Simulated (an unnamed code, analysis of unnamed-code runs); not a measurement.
# V_Ca-H in monolayer CaHCl: energy, spin and levels

Question: what does V_Ca-H cost in monolayer CaHCl, which spin state does it take, and where do its states lie against the vacuum level? Model: a cell of 96 host atoms with 1 Ca taken out and 1 H put in, with vacuum above and below.

Main program and level: unnamed code; plane-wave PAW DFT, LDA; supercells relaxed in a periodic cell with vacuum, the primitive cell and the final single points with the Coulomb interaction cut along the normal.

The database entry behind the starting cell differs from later determinations by our own check (c about 0.4 % long), so it need not match the best structure at ambient conditions.

## Step 1: Set-up

The cell holds 96 atoms: 31 Ca, 33 H and 32 Cl. Cell: a = 14.386 Å, b = 14.386 Å, c = 37.000 Å, α = 90.0°, β = 90.0°, γ = 90.0°. It derives from CaHCl (CaHCl monolayer (from P4/nmm)), repeated 4×4×1. Vacuum lies along c. Nearest the centre at fractional (0.500, 0.500, 0.527): H96 at 0.64 Å, H58 at 2.06 Å, H39 at 2.06 Å, H62 at 2.06 Å, H63 at 2.06 Å, Cl35 at 2.94 Å, Cl59 at 2.94 Å, Cl41 at 2.94 Å.

The cell's shortest repeat is 14.4 Å.

## Step 2: The perfect sheet

One layer is cut from the bulk crystal and relaxed, atoms and in-plane cell, with the Coulomb interaction cut along the normal so that the layer doesn't feel its images.

File cell/input.yaml:

```yaml
crystal:
  lattice:
    - [3.851, 0.0, 0.0]
    - [0.0, 3.851, 0.0]
    - [0.0, 0.0, 28.18521]
  atoms:
    - { symbol: Ca, position: [0.0, 0.0, 0.5355401] }
    - { symbol: Ca, position: [0.5, 0.5, 0.4644599] }
    - { symbol: H, position: [0.5, 0.0, 0.5] }
    - { symbol: H, position: [0.0, 0.5, 0.5] }
    - { symbol: Cl, position: [0.5, 0.5, 0.5742448] }
    - { symbol: Cl, position: [0.0, 0.0, 0.4257552] }
  periodic: [true, true, false]
basis:
  ecutwfc: 420
  xc_grid: 2
hamiltonian:
  xc: lda
kpoints:
  mp_grid: { grid: [9, 9, 1] }
scf:
  occupations: { method: fermi_dirac, width: 0.02 }
  max_iter: 60
relax:
  f_tol: 0.005
  max_steps: 60
  cell: {}
output:
  forces: true
checkpoint:
  write: "../cell.run"
  compress: false
  write_wavefunctions: false
  write_every: 100000
```

On the command line:

```console
$ dft run input.yaml --threads 4 --pin off --max-ram 10362MiB --backend cpu --events-out ev --progress --plain --runs-dir out
```

Numbers of over 12 decimals in the logs are rounded to 6 here.

What it wrote:

```text
[... repeated set-up lines and file paths are left out, and long positions are rounded to six places ...]
Warning: crystal.periodic: the lattice vector that does not repeat stood 0.000° off the slab's normal, 28.185 Å along it as the deck builds it. [...]
crystal.periodic: the lattice vector that does not repeat stood 0.000° off the slab's normal, 28.185 Å along it as the deck builds it. [...]
Engine: dft, aarch64-unknown-linux-gnu
Pseudopotentials: kind: paw
Pseudopotential: Ca, paw, valence charge 10, recommended cutoff 420 eV (normal), Ca.paw
Pseudopotential: H, paw, valence charge 1, recommended cutoff 420 eV (normal), H.paw
Pseudopotential: Cl, paw, valence charge 7, recommended cutoff 420 eV (normal), Cl.paw
Functional definition: SPW92
  exchange = slater_x
  correlation = pw_c
Crystal: 6 atoms, lattice volume = 477.094 Å³
Basis set: ecut = 420 eV, 9379 PW (Γ), exchange–correlation on 54×54×432 points (8 copies of the dense FFT grid, shifted against one another)
Bands: 24, of which v1, the nominal top of the filled ones, is band 18 counted from 1 (17 counted from 0)
Symmetry: 16 space group operations
Space group: P4/nmm (ITA 129), of the structure as read, at distance tolerance 7.8e-5 Å
k-points: 15 of 81
Non-local potential: Ca, projectors of the file, l = 0: 3, l = 1: 2, l = 2: 2
Non-local potential: H, projectors of the file, l = 0: 2, l = 1: 1
Non-local potential: Cl, projectors of the file, l = 0: 2, l = 1: 2, l = 2: 2
PAW form: soft (Blöchl's): semilocal exchange-correlation on the pseudo side does not see the compensation charge
PAW frozen core: Ca, regenerated for the run's functional, and the local potential with it (the file was generated under x = pbe(κ = 0.804, μ = 0.219515), c = pbe(β = 0.066725))
PAW frozen core: Cl, regenerated for the run's functional, and the local potential with it (the file was generated under x = pbe(κ = 0.804, μ = 0.219515), c = pbe(β = 0.066725))
PAW one-centre angular grid: Ca, 110 points (default); XC on 64 Gauss nodes
PAW one-centre angular grid: H, 110 points (default); XC on 64 Gauss nodes
PAW one-centre angular grid: Cl, 110 points (default); XC on 64 Gauss nodes
Initial density: superposition of atomic densities (neutral atoms: chi_scale 0, normalization atom), corrected by the library's trained network
Initial wavefunctions: pseudopotential atomic-orbital guess
Functional: x = slater, c = lda
SCF iter   1: F=—  HF=-5673.475326 eV  |F-HF|=—  |Δ(HF+E_count)|=         —  Δρ=3.84e-3  dr2=5.60e-2  ethr=1.77e-3  ⟨swp⟩=22.8  Hψ=4182  notcnv=0
[...]
relax step   5: F+E_penalty+E_count = -5673.95359827 eV  Δ(F+E_penalty+E_count) = +2.113e-3 eV  max|allowed force component| = 2.658e-1 eV/Å  Δτ_max = 0.0600 Å  P = -0.018 N/m  Ω = 416.519 Å³  energy of the carried Pulay correction = +3.362e-3 eV  fix = [c, alpha, beta]  (5 SCF iters, dr2 threshold 6.00e-7 eV, rejected (line search))
[...]
relax step   8: F+E_penalty+E_count = -5673.95965550 eV  Δ(F+E_penalty+E_count) = +2.100e-3 eV  max|allowed force component| = 7.173e-4 eV/Å  Δτ_max = 0.0000 Å  P = -0.020 N/m  Ω = 416.106 Å³  fix = [c, alpha, beta]  reactions: c +0.000 N/m  stress off target by 1.97e-2 N/m on what of the cell is left free  SCF on the basis re-selected at this cell (its energy is not comparable with the rows above)  (6 SCF iters)
basis re-selected at this cell: Δ(F+E_penalty+E_count) = +2.100e-3 eV, ΔP = -0.018 N/m vs the last step (what re-selecting the basis moved, of the pressure what is left beyond the Pulay correction that the steps carried, after the strain that the cell walked [...]
SCF converged after 6 iterations
Free energy (F): -5673.959656 eV
Harris-Foulkes:  -5673.959655 eV  (|F-HF|=5.91e-11)
Internal energy: -5673.959656 eV  (E = F + TS)
E sigma→0 (E₀):  -5673.959656 eV
Fermi energy:    -4.697228 eV
--- Per-component energies (eV) ---
  E_band       = -713.917758
  E_kinetic    = 909.023070
  E_local      = -54995.430356  (includes V_loc(G=0)·N_el)
  E_nonlocal   = 197.041784
  E_hartree    = 26957.460122
  E_xc         = -502.913282
  E_vxc        = -609.902137  (∫ρ·V_xc dr)
  E_paw        = -2884.034665  (= ΣΔE_a)
  E_vpaw       = -129.568019  (= ΣTr[D̂ρ^β])
  E_aug_tail   = -0.002163  (compensation charges beyond the density's cutoff)
  E_ewald      = 24643.948520
  E_core_change = 0.947315  (= ΣΔE_core)
  E_smearing   = -0.000000  (= −TS)
  E_closure    = 0.000000  (closes the sum)
  Σ components = -5673.959656   (vs F -5673.959656, Δ=0.00e0)
--- Forces (eV/Å), atoms counted from 1 ---
  atom   1  Ca     0.00000000     0.00000000    -0.00071725
  atom   2  Ca     0.00000000     0.00000000     0.00071725
  atom   3  H      0.00000000     0.00000000    -0.00000000
  atom   4  H      0.00000000     0.00000000     0.00000000
  atom   5  Cl     0.00000000     0.00000000    -0.00026757
  atom   6  Cl     0.00000000     0.00000000     0.00026757
  max |Σ_I F_I| component: 0.00e0 eV/Å
--- 2D stress c σ (N/m, compression-positive) ---
       -0.019716       0.000000       0.000000
        0.000000      -0.019716       0.000000
        0.000000       0.000000       0.000000
  P = ½ c Tr σ = -0.0197 N/m
--- Relaxed structure (7 steps of the walk, 6 accepted, 1 SCFs on fresh bases) ---
  F+E_penalty+E_count = -5673.95965550 eV   max|allowed force component| = 7.173e-4 eV/Å   (the final SCF, on the basis selected at the relaxed cell)
  cell:  # Å, volume = 416.1060 Å³
    - [3.596447, 0, 0.0]
    - [0, 3.596447, 0.0]
    - [0.0, 0.0, 32.170421117632]
  atoms:
    - { symbol: Ca, position: [0, 0, 0.479077] }
    - { symbol: Ca, position: [0.5, 0.5, 0.397045] }
    - { symbol: H, position: [0.5, 0, 0.438061] }
    - { symbol: H, position: [0, 0.5, 0.438061] }
    - { symbol: Cl, position: [0.5, 0.5, 0.514821] }
    - { symbol: Cl, position: [0, 0, 0.361301] }
```

The job ended after 21 s (4 threads of Arm Neoverse V1, shared host; peak memory 0.73 GiB; 79 s of CPU time).

The in-plane vectors went from 3.851 and 3.851 Å, as in the bulk, to 3.596 and 3.596 Å; the layer is 4.94 Å thick between its outer atoms.

## Step 3: Does the sheet stay flat and symmetric?

The defect-free supercell is relaxed from atoms displaced by 0.08 Å at random. A buckling or a charge-density wave of the sheet itself would otherwise be counted to the defect.

File pristine.relax/input.yaml:

```yaml
crystal:
  lattice:
    - [14.3857865523, 0.0, 0.0]
    - [0.0, 14.3857865523, 0.0]
    - [0.0, 0.0, 17.0]
  atoms:
    - { symbol: Ca, position: [0.0, 0.0, 0.5776179398] }
    - { symbol: Ca, position: [0.125, 0.125, 0.4223820602] }
    - { symbol: H, position: [0.125, 0.0, 0.5] }
    - { symbol: H, position: [0.0, 0.125, 0.5] }
[... 86 atom lines left out ...]
    - { symbol: Ca, position: [0.75, 0.75, 0.5776179398] }
    - { symbol: Ca, position: [0.875, 0.875, 0.4223820602] }
    - { symbol: H, position: [0.875, 0.75, 0.5] }
    - { symbol: H, position: [0.75, 0.875, 0.5] }
    - { symbol: Cl, position: [0.875, 0.875, 0.6452588914] }
    - { symbol: Cl, position: [0.75, 0.75, 0.3547411086] }
basis:
  ecutwfc: 420
  xc_grid: 2
hamiltonian:
  xc: lda
kpoints:
  mp_grid: { grid: [1, 1, 1] }
scf:
  occupations: { method: fermi_dirac, width: 0.01 }
  max_iter: 60
output:
  forces: true
relax:
  f_tol: 0.015
  max_steps: 100
  random_displacement: { amplitude: 0.08, seed: 2728 }
```

What it wrote:

```text
[...]
Crystal: 96 atoms, lattice volume = 3518.165 Å³
Basis set: ecut = 420 eV, 68665 PW (Γ), exchange–correlation on 200×200×240 points (8 copies of the dense FFT grid, shifted against one another)
Bands: 384, of which v1, the nominal top of the filled ones, is band 288 counted from 1 (287 counted from 0)
Symmetry: 1 space group operations
k-points: 1
[...]
SCF iter   1: F=—  HF=-90782.268051 eV  |F-HF|=—  |Δ(HF+E_count)|=         —  Δρ=6.30e-3  dr2=1.15e0  ethr=1.77e-3  ⟨swp⟩=12.0  Hψ=2569  notcnv=0  defer=55
[...]
SCF iter   6: F=-90781.883125 eV  HF=-90781.883126 eV  |F-HF|=5.43e-7  |Δ(HF+E_count)|=   1.90e-6  Δρ=7.65e-6  dr2=2.00e-6  ethr=9.77e-10  ⟨swp⟩=3.0  Hψ=1468  notcnv=0
SCF 1 converged in 6 iterations: F = -90781.883125 eV  dr2 = 2.00e-6
[...]
- { symbol: Cl, position: [0.000320, 0.500008, 0.354806] }
    - { symbol: Ca, position: [0.000403, 0.750045, 0.577633] }
    - { symbol: Ca, position: [0.125341, 0.875016, 0.422369] }
    - { symbol: H, position: [0.125375, 0.750034, 0.499980] }
    - { symbol: H, position: [0.000382, 0.875044, 0.500029] }
    - { symbol: Cl, position: [0.125410, 0.875073, 0.645158] }
    - { symbol: Cl, position: [0.000343, 0.750000, 0.354832] }
[...]
- { symbol: Ca, position: [0.750361, 0.500070, 0.577612] }
    - { symbol: Ca, position: [0.875359, 0.625034, 0.422441] }
    - { symbol: H, position: [0.875359, 0.500026, 0.500024] }
    - { symbol: H, position: [0.750359, 0.625073, 0.500027] }
    - { symbol: Cl, position: [0.875393, 0.625037, 0.645232] }
    - { symbol: Cl, position: [0.750363, 0.500052, 0.354812] }
    - { symbol: Ca, position: [0.750370, 0.750067, 0.577623] }
    - { symbol: Ca, position: [0.875357, 0.875025, 0.422449] }
    - { symbol: H, position: [0.875390, 0.750040, 0.500053] }
    - { symbol: H, position: [0.750351, 0.875074, 0.500040] }
    - { symbol: Cl, position: [0.875382, 0.875061, 0.645224] }
    - { symbol: Cl, position: [0.750406, 0.750050, 0.354838] }
[key lines of the parts left out:]
SCF converged after 5 iterations
Free energy (F): -90783.279764 eV
Fermi energy:    0.417630 eV
```

Wall time 1.8 min (4 threads); peak memory 3.4 GiB.

At the zone centre alone the symmetric supercell lies within 1 meV an atom of the primitive cell's dense mesh.

It returns to the energy of the symmetric cell, so the symmetric sheet is kept as the host.

## Step 4: Band edges against the vacuum level

With the interaction cut along the normal, the potential far from the sheet is the zero of energy, so band edges and defect states of different cells share one scale, as long as a cell has no dipole along the normal.

File host/input.yaml:

```yaml
crystal:
  lattice:
    - [3.5964466381, 0.0, 0.0]
    - [0.0, 3.5964466381, 0.0]
    - [0.0, 0.0, 37.0]
  atoms:
    - { symbol: Ca, position: [0.0, 0.0, 0.5356622966] }
    - { symbol: Ca, position: [0.5, 0.5, 0.4643377034] }
    - { symbol: H, position: [0.5, 0.0, 0.5] }
    - { symbol: H, position: [0.0, 0.5, 0.5] }
    - { symbol: Cl, position: [0.5, 0.5, 0.5667405717] }
    - { symbol: Cl, position: [0.0, 0.0, 0.4332594283] }
  periodic: [true, true, false]
basis:
  ecutwfc: 420
  xc_grid: 2
hamiltonian:
  xc: lda
kpoints:
  mp_grid: { grid: [4, 4, 1] }
  band_path: { path: [VBM, CBM], npoints: 1 }
scf:
  occupations: { method: fixed }
  max_iter: 60
output:
  forces: true
  eigenvalues: true
  write_potential: true
  volumetric_format: npy
```

What it wrote:

```text
[...]
Crystal: 6 atoms, lattice volume = 478.574 Å³
Basis set: ecut = 420 eV, 9283 PW (Γ), exchange–correlation on 50×50×500 points (8 copies of the dense FFT grid, shifted against one another)
Bands: 24, of which v1, the nominal top of the filled ones, is band 18 counted from 1 (17 counted from 0)
Symmetry: 16 space group operations
[...]
k-points: 6 of 16
[...]
SCF iter   1: F=—  HF=-5673.978823 eV  |F-HF|=—  |Δ(HF+E_count)|=         —  Δρ=4.26e-3  dr2=7.01e-2  ethr=1.77e-3  ⟨swp⟩=10.0  Hψ=992  notcnv=0  defer=23
[...]
SCF iter   7: F=-5673.954966 eV  HF=-5673.954966 eV  |F-HF|=9.43e-9  |Δ(HF+E_count)|=   5.42e-8  Δρ=1.89e-6  dr2=7.58e-9  ethr=2.78e-10  ⟨swp⟩=42.3  Hψ=2379  notcnv=0
SCF 1 converged in 7 iterations: F = -5673.954966 eV  dr2 = 7.58e-9
[...]
NSCF: frozen V_eff on 10 k-points
[...]
SCF converged after 7 iterations
Free energy (F): -5673.954966 eV
[...]
Internal energy: -5673.954966 eV  (E = F + TS)
E sigma→0 (E₀):  -5673.954966 eV
Fermi energy:    -6.513614 eV
[...]
--- Forces (eV/Å), atoms counted from 1 ---
  atom   1  Ca     0.00000000     0.00000000     0.00244686
  atom   2  Ca     0.00000000     0.00000000    -0.00244686
  atom   3  H     -0.00000000     0.00000000     0.00000000
  atom   4  H      0.00000000     0.00000000    -0.00000000
  atom   5  Cl     0.00000000     0.00000000    -0.00397695
  atom   6  Cl     0.00000000     0.00000000     0.00397695
  max |Σ_I F_I| component: 0.00e0 eV/Å
--- Band table (eV; the first three rows and the last of 6) ---
[...]
[... further k-points left out ...]
  ° read free of the cell's end (the report's vacuum.weakly_bound_levels)
```

Run time: 4.5 s. Hardware: 4 threads; peak memory 0.65 GiB; 16 s of CPU time.

In the SCF lines HF is the Harris–Foulkes energy and dr2 the Hartree energy of the density residual, in eV; the loop may stop once dr2 is under the threshold and the program's other checks hold. Hψ counts applications of the Hamiltonian.

The band edges were searched for over the zone, on the density of this mesh. The valence top lies 6.51 eV and the conduction bottom 2.91 eV below the vacuum level: a gap of 3.61 eV.

[end of part 1 of 3]

[Logs are printed without paths, hosts, clocks, repeated set-up lines and the standing remarks that a program may print on its own settings, such as how far it seeks lower states.]

[Hosts, paths, dates, database ids (printed as entryN), source tags and the programs' standing remarks are cut or masked in the printed files.]

[Maps of the electrostatic potential energy from the unnamed code leave out the sawtooth potential of an applied field or a dipole correction, so their vacuum need not be flat.]
